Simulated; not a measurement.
**AlN (P6_3mc): Cr_Al, q = −1**

Aim: the structure, spin and electronic states of Cr_Al in AlN (P6_3mc) with charge −1. The model is a cell of 72 host atoms with 1 Al taken out and 1 Cr put in.

Method: plane-wave PAW DFT, r2SCAN; relaxation and single points of a defect supercell at fixed charge in a uniform background.

## 1. Starting point

The cell holds 72 atoms: 35 Al, 36 N and 1 Cr. Its edges and angles: a = 9.320 Å, b = 9.320 Å, c = 9.956 Å, α = 90.0°, β = 90.0°, γ = 120.0°. It derives from AlN (space group P6_3mc). Nearest the centre at fractional (0.444, 0.556, 0.500): Cr34 at 0.00 Å, N11 at 1.89 Å, N43 at 1.89 Å, N35 at 1.89 Å, N40 at 1.90 Å, Al9 at 3.07 Å, Al13 at 3.07 Å, Al41 at 3.07 Å. The cell carries charge −1.

Structure file:

```xyz
72
Lattice="9.3196 0.0000 0.0000 -4.6598 8.0710 0.0000 0.0000 0.0000 9.9565" Properties=species:S:1:pos:R:3 pbc="T T T"
Al    1.5533    0.8968    2.4852
Al    0.0000    1.7936    4.9743
N     1.5533    0.8968    4.3848
N     0.0000    1.7936    1.8957
Al    1.5533    0.8968    7.4634
Al    0.0000    1.7936    9.9525
N     1.5533    0.8968    9.3631
N     0.0000    1.7936    6.8739
Al    0.0000    3.5871    2.4852
Al   -1.5533    4.4839    4.9743
N     0.0000    3.5871    4.3848
N    -1.5533    4.4839    1.8957
Al    0.0000    3.5871    7.4634
Al   -1.5533    4.4839    9.9525
N     0.0000    3.5871    9.3631
N    -1.5533    4.4839    6.8739
Al   -1.5533    6.2774    2.4852
Al   -3.1065    7.1742    4.9743
N    -1.5533    6.2774    4.3848
N    -3.1065    7.1742    1.8957
Al   -1.5533    6.2774    7.4634
Al   -3.1065    7.1742    9.9525
N    -1.5533    6.2774    9.3631
N    -3.1065    7.1742    6.8739
Al    4.6598    0.8968    2.4852
Al    3.1065    1.7936    4.9743
N     4.6598    0.8968    4.3848
N     3.1065    1.7936    1.8957
Al    4.6598    0.8968    7.4634
Al    3.1065    1.7936    9.9525
N     4.6598    0.8968    9.3631
N     3.1065    1.7936    6.8739
Al    3.1065    3.5871    2.4852
Cr    1.5533    4.4839    4.9743
N     3.1065    3.5871    4.3848
N     1.5533    4.4839    1.8957
Al    3.1065    3.5871    7.4634
Al    1.5533    4.4839    9.9525
N     3.1065    3.5871    9.3631
N     1.5533    4.4839    6.8739
Al    1.5533    6.2774    2.4852
Al    0.0000    7.1742    4.9743
N     1.5533    6.2774    4.3848
N     0.0000    7.1742    1.8957
Al    1.5533    6.2774    7.4634
Al    0.0000    7.1742    9.9525
N     1.5533    6.2774    9.3631
N     0.0000    7.1742    6.8739
Al    7.7663    0.8968    2.4852
Al    6.2130    1.7936    4.9743
N     7.7663    0.8968    4.3848
N     6.2130    1.7936    1.8957
Al    7.7663    0.8968    7.4634
Al    6.2130    1.7936    9.9525
N     7.7663    0.8968    9.3631
N     6.2130    1.7936    6.8739
Al    6.2130    3.5871    2.4852
Al    4.6598    4.4839    4.9743
N     6.2130    3.5871    4.3848
N     4.6598    4.4839    1.8957
Al    6.2130    3.5871    7.4634
Al    4.6598    4.4839    9.9525
N     6.2130    3.5871    9.3631
N     4.6598    4.4839    6.8739
Al    4.6598    6.2774    2.4852
Al    3.1065    7.1742    4.9743
N     4.6598    6.2774    4.3848
N     3.1065    7.1742    1.8957
Al    4.6598    6.2774    7.4634
Al    3.1065    7.1742    9.9525
N     4.6598    6.2774    9.3631
N     3.1065    7.1742    6.8739
```

The host's dielectric constants go in as inputs: (4.49, 4.49, 4.72) for the electrons alone, (8.15, 8.15, 9.65) with the ions, computed on the host (DFPT, PBEsol, on the r2SCAN cell), and a cell off the functional's own equilibrium shifts the ionic part.

The cell's shortest repeat is 9.3 Å.

Spin is on, and the cell's moment is fixed at 2 μB.

## 2. Relaxing the atoms, r2SCAN

Each atom starts 0.05 Å or so off its site in a random direction: a symmetric start keeps its symmetry, and would miss off-centre moves and Jahn–Teller distortions. Forces are taken at one point at (¼, ¼, ¼). The cell holds 1 electron more than the neutral one, with a uniform background that keeps it neutral on the whole. The moment is locked at 2 μB to get this spin state; other moments, where tried, are runs of their own.

Contents of qm1_M2.relax/input.yaml:

```yaml
crystal:
  lattice:
    - [9.31956554, 9.0e-08, 0.0]
    - [-4.65978284, 8.07098046, 0.0]
    - [0.0, 0.0, 9.95647772]
  atoms:
    - { symbol: Al, position: [0.22222222, 0.11111111, 0.24960167] }
    - { symbol: Al, position: [0.11111111, 0.22222222, 0.49960167] }
    - { symbol: "N", position: [0.22222222, 0.11111111, 0.44039833] }
    - { symbol: "N", position: [0.11111111, 0.22222222, 0.19039833] }
    - { symbol: Al, position: [0.22222222, 0.11111111, 0.74960167] }
    - { symbol: Al, position: [0.11111111, 0.22222222, 0.99960167] }
    - { symbol: "N", position: [0.22222222, 0.11111111, 0.94039833] }
    - { symbol: "N", position: [0.11111111, 0.22222222, 0.69039833] }
    - { symbol: Al, position: [0.22222222, 0.44444444, 0.24960167] }
    - { symbol: Al, position: [0.11111111, 0.55555556, 0.49960167] }
    - { symbol: "N", position: [0.22222222, 0.44444444, 0.44039833] }
    - { symbol: "N", position: [0.11111111, 0.55555556, 0.19039833] }
    - { symbol: Al, position: [0.22222222, 0.44444444, 0.74960167] }
    - { symbol: Al, position: [0.11111111, 0.55555556, 0.99960167] }
    - { symbol: "N", position: [0.22222222, 0.44444444, 0.94039833] }
    - { symbol: "N", position: [0.11111111, 0.55555556, 0.69039833] }
    - { symbol: Al, position: [0.22222222, 0.77777778, 0.24960167] }
    - { symbol: Al, position: [0.11111111, 0.88888889, 0.49960167] }
    - { symbol: "N", position: [0.22222222, 0.77777778, 0.44039833] }
    - { symbol: "N", position: [0.11111111, 0.88888889, 0.19039833] }
    - { symbol: Al, position: [0.22222222, 0.77777778, 0.74960167] }
    - { symbol: Al, position: [0.11111111, 0.88888889, 0.99960167] }
    - { symbol: "N", position: [0.22222222, 0.77777778, 0.94039833] }
    - { symbol: "N", position: [0.11111111, 0.88888889, 0.69039833] }
    - { symbol: Al, position: [0.55555556, 0.11111111, 0.24960167] }
    - { symbol: Al, position: [0.44444444, 0.22222222, 0.49960167] }
    - { symbol: "N", position: [0.55555556, 0.11111111, 0.44039833] }
    - { symbol: "N", position: [0.44444444, 0.22222222, 0.19039833] }
    - { symbol: Al, position: [0.55555556, 0.11111111, 0.74960167] }
    - { symbol: Al, position: [0.44444444, 0.22222222, 0.99960167] }
    - { symbol: "N", position: [0.55555556, 0.11111111, 0.94039833] }
    - { symbol: "N", position: [0.44444444, 0.22222222, 0.69039833] }
    - { symbol: Al, position: [0.55555556, 0.44444444, 0.24960167] }
    - { symbol: Cr, position: [0.44444444, 0.55555556, 0.49960167], spin: 2.0 }
    - { symbol: "N", position: [0.55555556, 0.44444444, 0.44039833] }
    - { symbol: "N", position: [0.44444444, 0.55555556, 0.19039833] }
    - { symbol: Al, position: [0.55555556, 0.44444444, 0.74960167] }
    - { symbol: Al, position: [0.44444444, 0.55555556, 0.99960167] }
    - { symbol: "N", position: [0.55555556, 0.44444444, 0.94039833] }
    - { symbol: "N", position: [0.44444444, 0.55555556, 0.69039833] }
    - { symbol: Al, position: [0.55555556, 0.77777778, 0.24960167] }
    - { symbol: Al, position: [0.44444444, 0.88888889, 0.49960167] }
    - { symbol: "N", position: [0.55555556, 0.77777778, 0.44039833] }
    - { symbol: "N", position: [0.44444444, 0.88888889, 0.19039833] }
    - { symbol: Al, position: [0.55555556, 0.77777778, 0.74960167] }
    - { symbol: Al, position: [0.44444444, 0.88888889, 0.99960167] }
    - { symbol: "N", position: [0.55555556, 0.77777778, 0.94039833] }
    - { symbol: "N", position: [0.44444444, 0.88888889, 0.69039833] }
    - { symbol: Al, position: [0.88888889, 0.11111111, 0.24960167] }
    - { symbol: Al, position: [0.77777778, 0.22222222, 0.49960167] }
    - { symbol: "N", position: [0.88888889, 0.11111111, 0.44039833] }
    - { symbol: "N", position: [0.77777778, 0.22222222, 0.19039833] }
    - { symbol: Al, position: [0.88888889, 0.11111111, 0.74960167] }
    - { symbol: Al, position: [0.77777778, 0.22222222, 0.99960167] }
    - { symbol: "N", position: [0.88888889, 0.11111111, 0.94039833] }
    - { symbol: "N", position: [0.77777778, 0.22222222, 0.69039833] }
    - { symbol: Al, position: [0.88888889, 0.44444444, 0.24960167] }
    - { symbol: Al, position: [0.77777778, 0.55555556, 0.49960167] }
    - { symbol: "N", position: [0.88888889, 0.44444444, 0.44039833] }
    - { symbol: "N", position: [0.77777778, 0.55555556, 0.19039833] }
    - { symbol: Al, position: [0.88888889, 0.44444444, 0.74960167] }
    - { symbol: Al, position: [0.77777778, 0.55555556, 0.99960167] }
    - { symbol: "N", position: [0.88888889, 0.44444444, 0.94039833] }
    - { symbol: "N", position: [0.77777778, 0.55555556, 0.69039833] }
    - { symbol: Al, position: [0.88888889, 0.77777778, 0.24960167] }
    - { symbol: Al, position: [0.77777778, 0.88888889, 0.49960167] }
    - { symbol: "N", position: [0.88888889, 0.77777778, 0.44039833] }
    - { symbol: "N", position: [0.77777778, 0.88888889, 0.19039833] }
    - { symbol: Al, position: [0.88888889, 0.77777778, 0.74960167] }
    - { symbol: Al, position: [0.77777778, 0.88888889, 0.99960167] }
    - { symbol: "N", position: [0.88888889, 0.77777778, 0.94039833] }
    - { symbol: "N", position: [0.77777778, 0.88888889, 0.69039833] }
  host:
    repeats: [3, 3, 2]
    atoms:
      - { symbol: Al, position: [0.66666667, 0.33333333, 0.49920333] }
      - { symbol: Al, position: [0.33333333, 0.66666667, 0.99920333] }
      - { symbol: "N", position: [0.66666667, 0.33333333, 0.88079667] }
      - { symbol: "N", position: [0.33333333, 0.66666667, 0.38079667] }
total_charge: -1
basis:
  ecutwfc: 500
  xc_grid: 2
hamiltonian:
  xc: r2scan
  pseudopotentials: { kind: paw, paw: { folder: soft_1 } }
kpoints:
  mp_grid: { grid: [1, 1, 1], shift: [0.25, 0.25, 0.25] }
magnetization:
  spin_polarized: true
  initial_magnetization: 2
  spin_locking: { lock_magnetization: hard }
scf:
  occupations: { method: fixed }
  max_iter: 80
output:
  forces: true
  charged_corrections:
    epsilon: [4.49, 4.49, 4.72]
    static_epsilon: [8.15, 8.15, 9.65]
    defect_position: [0.444444, 0.555556, 0.499602]
relax:
  f_tol: 0.02
  max_steps: 80
  random_displacement: { amplitude: 0.05, seed: 3731 }
checkpoint:
  write: "../qm1_M2.relax.run"
  compress: false
  write_wavefunctions: true
  write_every: 100000
```

On the command line:

```console
$ dft run input.yaml --threads 4 --pin off --max-ram 15073MiB --backend cpu --events-out ev --progress --plain --runs-dir out
```

Numbers of over 12 decimals in the logs are rounded to 6 here.

Output:

```text
[... repeated set-up lines and file paths are left out, and long positions are rounded to six places ...]
Warning: This run holds its total moment fixed (magnetization.spin_locking.lock_magnetization: hard) and mixes its density by anderson or broyden (scf.mixing.algorithm, typed or taken by auto). [...]
Engine: dft, aarch64-unknown-linux-gnu
Pseudopotentials: kind: paw
Pseudopotential: Al, paw, valence charge 3, recommended cutoff 500 eV (meta_gga), soft_1/Al.paw
Pseudopotential: N, paw, valence charge 5, recommended cutoff 500 eV (meta_gga), soft_1/N.paw
Pseudopotential: Cr, paw, valence charge 14, recommended cutoff 500 eV (meta_gga), soft_1/Cr.paw
Functional definition: r2SCAN
  parameter k0 = 0.174
  parameter k1 = 0.065
  parameter a1 = 4.9479
  exchange = r2scan_x(k0 = k0, k1 = k1, a1 = a1)
  correlation = r2scan_c
Crystal: 72 atoms, lattice volume = 748.907 Å³
Basis set: ecut = 500 eV, 18913 PW (Γ), exchange–correlation on 144×144×150 points (8 copies of the dense FFT grid, shifted against one another)
Bands: 223, of which v1, the nominal top of the filled ones, is band 150 counted from 1 (149 counted from 0)
Symmetry: 1 space group operations
k-points: 1
Non-local potential: Al, projectors of the file, l = 0: 2, l = 1: 2, l = 2: 1
Non-local potential: N, projectors of the file, l = 0: 2, l = 1: 2, l = 2: 1
Non-local potential: Cr, projectors of the file, l = 0: 3, l = 1: 2, l = 2: 3, l = 3: 1
PAW form: soft (Blöchl's): semilocal exchange-correlation on the pseudo side does not see the compensation charge
PAW frozen core: Al, regenerated for the run's functional (the file was generated under x = pbe(κ = 0.804, μ = 0.219515), c = pbe(β = 0.066725))
PAW frozen core: N, regenerated for the run's functional (the file was generated under x = pbe(κ = 0.804, μ = 0.219515), c = pbe(β = 0.066725))
PAW frozen core: Cr, regenerated for the run's functional (the file was generated under x = pbe(κ = 0.804, μ = 0.219515), c = pbe(β = 0.066725))
PAW one-centre angular grid: Al, 302 points (default); XC on 160 Gauss nodes
PAW one-centre angular grid: N, 302 points (default); XC on 160 Gauss nodes
PAW one-centre angular grid: Cr, 590 points (default); XC on 160 Gauss nodes
Initial density: superposition of atomic densities (chi_scale 0.1, normalization cell, long waves kept (reshape's long-wave potential 0.31 eV rms))
Starting moments: Σ|m| = 2 μB on 1 of 72 sites
Initial wavefunctions: pseudopotential atomic-orbital guess
Functional: x = r2scan, c = r2scan; τ floored in thin density (d = 2e-4 eV/Å³)
SCF iter   1: F=—  HF=-36285.198168 eV  |F-HF|=—  |Δ(HF+E_count)|=         —  Δρ=6.64e-2 (↑6.57e-2 ↓6.64e-2)  dr2=1.64e2  dr2_τ=4.69e0  dr2_m=3.04e-1  M=2.000 μB ∫|m|=2.189 μB  β_m=1.20  ethr=3.10e-3  ⟨swp⟩=6.0  Hψ=1589  notcnv=0  defer=140
preconditioner: auto → Resta (q_TF=auto, 2.342 Å⁻¹)  ε∞=3.4  [insulator: Δε(μ)=0.018 eV  Ē_g=14.901 eV  n_scr=162 (ndim 8)  ℏωp=23.2 eV  f_vac=0.000  ε∞_Penn≈3.4]
spin=Collinear: Resta preconditioning applied to the charge; magnetization (m = ρ↑ − ρ↓) channel mixes plain (no charge-response kernel on spin).
SCF iter   2: F=—  HF=-36254.273498 eV  |F-HF|=—  |Δ(HF+E_count)|=    3.09e1  Δρ=3.49e-2 (↑3.49e-2 ↓3.48e-2)  dr2=4.56e1  dr2_τ=3.45e-1  dr2_m=2.76e-2  M=2.000 μB ∫|m|=2.242 μB  β_m=1.20  ethr=3.10e-3  ⟨swp⟩=3.0  Hψ=776  notcnv=0  defer=140  κ⁻¹=1.0e0(r=1)
SCF iter   3: F=—  HF=-36250.319943 eV  |F-HF|=—  |Δ(HF+E_count)|=    3.95e0  Δρ=1.91e-2 (↑1.77e-2 ↓1.91e-2)  dr2=6.14e0  dr2_τ=6.88e-2  dr2_m=8.54e-2  M=2.000 μB ∫|m|=2.564 μB  β_m=1.20  ethr=3.10e-3  ⟨swp⟩=3.0  Hψ=772  notcnv=0  defer=136  κ⁻¹=6.6e-2(r=2)
SCF iter   4: F=—  HF=-36251.173032 eV  |F-HF|=—  |Δ(HF+E_count)|=   8.53e-1  Δρ=1.28e-2 (↑1.19e-2 ↓1.28e-2)  dr2=2.31e0  dr2_τ=3.38e-2  dr2_m=3.78e-2  M=2.000 μB ∫|m|=2.901 μB  β_m=1.20  ethr=2.05e-3  ⟨swp⟩=2.0  Hψ=626  notcnv=0  defer=140  κ⁻¹=1.4e-2(r=3)
SCF iter   5: F=—  HF=-36251.409048 eV  |F-HF|=—  |Δ(HF+E_count)|=   2.36e-1  Δρ=6.49e-3 (↑6.49e-3 ↓6.26e-3)  dr2=5.57e-1  dr2_τ=1.17e-2  dr2_m=2.95e-2  M=2.000 μB ∫|m|=3.016 μB  β_m=1.20  ethr=7.70e-4  ⟨swp⟩=2.5  Hψ=769  notcnv=0  defer=141  κ⁻¹=5.3e-3(r=4)
SCF iter   6: F=—  HF=-36251.687919 eV  |F-HF|=—  |Δ(HF+E_count)|=   2.79e-1  Δρ=2.27e-3 (↑2.22e-3 ↓2.27e-3)  dr2=7.79e-2  dr2_τ=1.93e-3  dr2_m=1.48e-3  M=2.000 μB ∫|m|=2.986 μB  β_m=1.20  ethr=1.86e-4  ⟨swp⟩=3.0  Hψ=625  notcnv=0  defer=141  κ⁻¹=2.0e-3(r=5)
SCF iter   7: F=—  HF=-36251.729304 eV  |F-HF|=—  |Δ(HF+E_count)|=   4.14e-2  Δρ=1.14e-3 (↑9.99e-4 ↓1.14e-3)  dr2=1.44e-2  dr2_τ=2.49e-4  dr2_m=3.72e-4  M=2.000 μB ∫|m|=2.971 μB  β_m=1.20  ethr=2.60e-5  ⟨swp⟩=3.0  Hψ=624  notcnv=0  defer=142  κ⁻¹=9.9e-5(r=6)
SCF iter   8: F=—  HF=-36251.743377 eV  |F-HF|=—  |Δ(HF+E_count)|=   1.41e-2  Δρ=7.12e-4 (↑5.87e-4 ↓7.12e-4)  dr2=5.23e-3  dr2_τ=8.41e-5  dr2_m=1.41e-4  M=2.000 μB ∫|m|=2.977 μB  β_m=1.20  ethr=4.80e-6  ⟨swp⟩=3.0  Hψ=624  notcnv=0  defer=142  κ⁻¹=2.5e-5(r=7)
SCF iter   9: F=—  HF=-36251.753575 eV  |F-HF|=—  |Δ(HF+E_count)|=   1.02e-2  Δρ=3.41e-4 (↑2.43e-4 ↓3.41e-4)  dr2=9.52e-4  dr2_τ=1.95e-5  dr2_m=1.34e-4  M=2.000 μB ∫|m|=2.982 μB  β_m=1.20  ethr=1.74e-6  ⟨swp⟩=2.5  Hψ=751  notcnv=0  defer=142  κ⁻¹=4.8e-6(r=8)
[...]
relax step   8: F+E_penalty+E_count = -36254.38297382 eV  Δ(F+E_penalty+E_count) = -7.459e-7 eV  max|allowed force component| = 1.090e-2 eV/Å  Δτ_max = 0.0000 Å  (4 SCF iters, accepted)
NSCF: frozen V_eff on 1 k-points
the band table was solved once a step of the walk had ended and its energy, with any forces and stress, was formed, with the checks that follow a solve (2328 applications of the Hamiltonian). They found nothing against the state; [...]
iter 1 solved again at ethr=3.34e-12 eV; its pass at ethr=3.10e-3 eV (dr2=1.00e-8 eV) is discarded
SCF iter   1: F=—  HF=-36254.382974 eV  |F-HF|=—  |Δ(HF+E_count)|=         —  Δρ=1.14e-6 (↑1.05e-6 ↓1.14e-6)  dr2=9.97e-9  dr2_τ=2.71e-10  dr2_m=3.35e-9  M=2.000 μB ∫|m|=2.980 μB  β_m=1.20  ethr=3.34e-12  ⟨swp⟩=1.5  Hψ=1243  notcnv=0
SCF iter   2: F=-36254.382974 eV  HF=-36254.382974 eV  |F-HF|=1.15e-7  |Δ(HF+E_count)|=   6.44e-8  Δρ=1.03e-6 (↑9.49e-7 ↓1.03e-6)  dr2=7.87e-9  dr2_τ=1.97e-10  dr2_m=2.91e-9  M=2.000 μB ∫|m|=2.980 μB  ethr=3.32e-12  ⟨swp⟩=3.0  Hψ=1053  notcnv=0
SCF 9 converged in 2 iterations: F = -36254.382974 eV  dr2 = 7.87e-9
NSCF: frozen V_eff on 1 k-points
the band table was solved once a step of the walk had ended and its energy, with any forces and stress, was formed, with the checks that follow a solve (1589 applications of the Hamiltonian). They found nothing against the state; [...]
SCF converged after 2 iterations
Stability not checked: this state was not tested for a lower state beside it, because the mixer in use, unlike msr1, does not test its closes by its own steps (another_mixer; see scf.mixing.algorithm and scf.lower_state_search)
Magnetization: 2.0000 μB (151.0000 up, 149.0000 down)
Absolute magnetization: 3.0761 μB (∫|ρ↑−ρ↓|, with the PAW one-centre terms)
Spin contamination: 1.0008 ħ² per cell (⟨S²⟩ above its minimum at these occupations)
Per-site moments (μB) at R_I (Å): [(5.0561559128801736e-5, 0.777150), (0.00122728, 0.759743), (0.000578949, 0.776323), [... 69 left out ...]
Free energy (F): -36254.382974 eV
Harris-Foulkes:  -36254.382974 eV  (|F-HF|=1.15e-7)
Internal energy: -36254.382974 eV  (E = F + TS)
E sigma→0 (E₀):  -36254.382974 eV
Fermi energy:    10.616064 (↑ 9.938219, ↓ 10.616064) eV
--- Per-component energies (eV) ---
  E_band       = 153.659841
  E_kinetic    = 5973.648856
  E_local      = -10009.460002  (includes V_loc(G=0)·N_el)
  E_nonlocal   = 1614.361963
  E_hartree    = 3949.116371
  E_xc         = -3551.932976
  E_vxc        = -4388.226423  (∫ρ·V_xc dr)
  E_paw        = -22538.986797  (= ΣΔE_a)
  E_vpaw       = -1171.656202  (= ΣTr[D̂ρ^β])
  E_aug_tail   = 0.000735  (compensation charges beyond the density's cutoff)
  E_vtau       = 236.758224  (kinetic-family band-sum trace: ∫τ·v_τ [+ j·A + Jᵃ·Aᵃ] dr)
  E_ewald      = -11687.690680
  E_core_change = -3.440443  (= ΣΔE_core)
  E_smearing   = -0.000000  (= −TS)
  E_closure    = -0.000000  (closes the sum)
  E_deformation_potential = -17.347536  (in the stress; not in F)
  Σ components = -36254.382974   (vs F -36254.382974, Δ=0.00e0)
--- Forces (eV/Å), atoms counted from 1 ---
  atom   1  Al    -0.00115122    -0.00087530     0.00001300
  atom   2  Al     0.00302517     0.00271034     0.00530070
  [... 6 atoms left out ...]
  atom   9  Al     0.00171855     0.00039141     0.00561470
  [... 1 atom left out ...]
  atom  11  N      0.00148108     0.00115932    -0.00654199
  [... 1 atom left out ...]
  atom  13  Al     0.00180793     0.00239469     0.00555896
  [... 20 atoms left out ...]
  atom  34  Cr     0.00041488     0.00187243    -0.00301066
  atom  35  N     -0.01094185     0.00376766    -0.00073256
  [... 1 atom left out ...]
  atom  37  Al    -0.00270759     0.00122361    -0.00099040
  [... 2 atoms left out ...]
  atom  40  N     -0.00458961    -0.00510264     0.00499946
  atom  41  Al     0.00025358     0.00207808     0.00433526
  [... 1 atom left out ...]
  atom  43  N     -0.00368728    -0.00941512    -0.00099313
  [... 1 atom left out ...]
  atom  45  Al    -0.00157080    -0.00331754    -0.00044737
  [... 27 atoms left out ...]
  max |Σ_I F_I| component: 1.02e-2 eV/Å
--- Charged-cell corrections in eV (Makov–Payne, q = -1.000 e, ε = [8.150, 8.150, 9.650]) ---
  F (periodic)     = -36254.382974  (uncorrected; the corrections below are reported, never added to it)
  E_corr1          = +0.262777  (monopole, q²α_M/2ε̄L, of the cell on which ε is isotropic)
  F Makov-Payne    = -36254.120196  (F + E_corr1; no measured alignment; for a localised charge, not one spread in a band: unchecked)
  no potential alignment in this run, which stands beside a crystal: run the host's input off dft write-host-input, and read the two finished runs by dft place-levels (neither reads a slab, a wire or a sheet, whose cell leaves a vacuum)
--- Band table (eV) ---
  k-point 0 ↑: bands = ["-64.9176", "-35.5654", "-35.4182", "-34.5826", [... 215 left out ...] "17.8861", "17.9273", "18.0010", "18.0626"]
  k-point 0 ↓: bands = ["-62.4364", "-32.8777", "-32.6930", "-32.4643", [... 215 left out ...] "17.9075", "17.9413", "18.0035", "18.1062"]
--- Relaxed structure (8 steps of the walk, 7 accepted, 0 SCFs on fresh bases) ---
  F+E_penalty+E_count = -36254.38297382 eV   max|allowed force component| = 1.090e-2 eV/Å
  atoms:
    - { symbol: Al, position: [0.222128, 0.111237, 0.249782] }
    - { symbol: Al, position: [0.112359, 0.224752, 0.499061] }
    [... 6 atoms left out ...]
    - { symbol: Al, position: [0.221630, 0.444436, 0.251566] }
    [... 1 atom left out ...]
    - { symbol: N, position: [0.211629, 0.439644, 0.437285] }
    [... 1 atom left out ...]
    - { symbol: Al, position: [0.223315, 0.445185, 0.749255] }
    [... 20 atoms left out ...]
    - { symbol: Cr, position: [0.464147, 0.565933, 0.499545] }
    - { symbol: N, position: [0.561084, 0.431432, 0.434117] }
    [... 1 atom left out ...]
    - { symbol: Al, position: [0.556071, 0.445188, 0.750455] }
    [... 2 atoms left out ...]
    - { symbol: N, position: [0.445400, 0.555963, 0.701565] }
    - { symbol: Al, position: [0.556071, 0.781268, 0.247854] }
    [... 1 atom left out ...]
    - { symbol: N, position: [0.561748, 0.797925, 0.433891] }
    [... 1 atom left out ...]
    - { symbol: Al, position: [0.556170, 0.777991, 0.750399] }
    [... 27 atoms left out ...]
```

Run time: 5.8 min. Hardware: 4 threads of Arm Neoverse V1, shared host; peak memory 2.8 GiB; 23 min of CPU time.

(Continued in part 2 of 2.)

[Logs are printed without paths, hosts, clocks, repeated set-up lines and the standing remarks that a program may print on its own settings, such as how far it seeks lower states.]

[Hosts, paths, dates, database ids (printed as entryN), source tags and the programs' standing remarks are cut or masked in the printed files.]

[A defect's name tells the site on which it was built; relaxed atoms can leave that site.]

[For some hosts the program warned that the k-mesh of the response run may be too coarse for force constants and the static dielectric constant; such warnings are not shown here.]
